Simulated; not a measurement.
## SiC (Moissanite 3C, F-43m): gap on mesh against volume, fitted and tested on a withheld row

System: SiC (Moissanite 3C, F-43m), 1 C and 1 Si in the cell. From the study “Phonons of SiC (Moissanite 3C, F-43m) against volume”.

Method: DFT LDA, scalar-relativistic, plane waves, PAW; PAW set soft_1. Settings shared by all rows: cutoff 420 eV. The PAW files were made for PBE; the program adapts parts of them to the functional of the run, but their partial waves stay those of PBE, an approximation that was not tested in this session. Only the zone centre was solved, so an instability at another wavevector cannot show here.

Each row is one cell with its response, relaxed at fixed volume as far as symmetry leaves anything free; energies are extrapolated to zero smearing, and E0 is that at rest; shape and atoms are relaxed in each cell where symmetry leaves them free.

Results; the value marked ? is withheld:

| volume (Å³/atom) | gap on mesh (eV) |
| --- | --- |
| 9.1272 | 1.2025 |
| 9.33 | 1.2239 |
| 9.5328 | 1.2442 |
| 9.7356 | 1.2635 |
| 9.9385 | ? |
| 10.04 | 1.2917 |
| 10.141 | 1.3007 |
| 10.344 | 1.3173 |
| 10.547 | 1.3330 |
| 10.75 | 1.3479 |

**Question.** Fit the rows given and predict the gap on mesh at volume = 9.9385 Å³/atom.

**Law.** While the same band edges bound the gap, it moves smoothly with the deformation; a parabola in u = ln(V/10.04) holds the slope and its change. In symbols, E_g = c0 + c1 u + c2 u², with gap on mesh in eV.

**Fit.** Least squares on 9 rows gives c0 = 1.29157, c1 = 0.873863 and c2 = -0.663345.

| volume (Å³/atom) | u | computed | fit | computed − fit |
| --- | --- | --- | --- | --- |
| 9.1272 | -0.095318 | 1.2025 | 1.20225 | 0.00025 |
| 9.33 | -0.073342 | 1.2239 | 1.22391 | -0.00001 |
| 9.5328 | -0.051839 | 1.2442 | 1.24449 | -0.00029 |
| 9.7356 | -0.030788 | 1.2635 | 1.26404 | -0.00054 |
| 10.04 | 0 | 1.2917 | 1.29157 | 0.00013 |
| 10.141 | 0.010009 | 1.3007 | 1.30025 | 0.00045 |
| 10.344 | 0.02983 | 1.3173 | 1.31705 | 0.00025 |
| 10.547 | 0.049264 | 1.3330 | 1.33301 | -0.00001 |
| 10.75 | 0.068329 | 1.3479 | 1.34818 | -0.00028 |

The slope at u = 0 is 0.874 eV per unit of ln V, the volume deformation potential of the gap.

**Prediction.** At volume = 9.9385 Å³/atom, u = -0.010161, so the law predicts 1.28262 eV. The computed value is 1.2828 eV, 0.00018 above the prediction (under 0.1 % of it). The row lies between fitted rows, so this is an interpolation. The miss is smaller than the rms residual of the fit, 0.00030.

Wall times in the study that this comes from, which may hold more runs than are used here (LDA, SiC, 2 atoms, cutoff 420 eV), all on 4 threads of Arm Neoverse V1, shared host:

| run | k-mesh | runs | wall time |
| --- | --- | --- | --- |
| cell relaxation | 10×10×10 | 1 | 2 s |
| cell relaxation | 12×12×12 | 1 | 2.1 s |
| DFPT phonons and Raman tensors | 12×12×12 | 1 | 29 s |
| SCF | 12×12×12 | 9 | 0.59 to 0.64 s each |
| DFPT phonons | 12×12×12 | 9 | 9.4 to 11 s each |

[Hosts, paths, dates, database ids (printed as entryN), source tags and the programs' standing remarks are cut or masked in the printed files.]
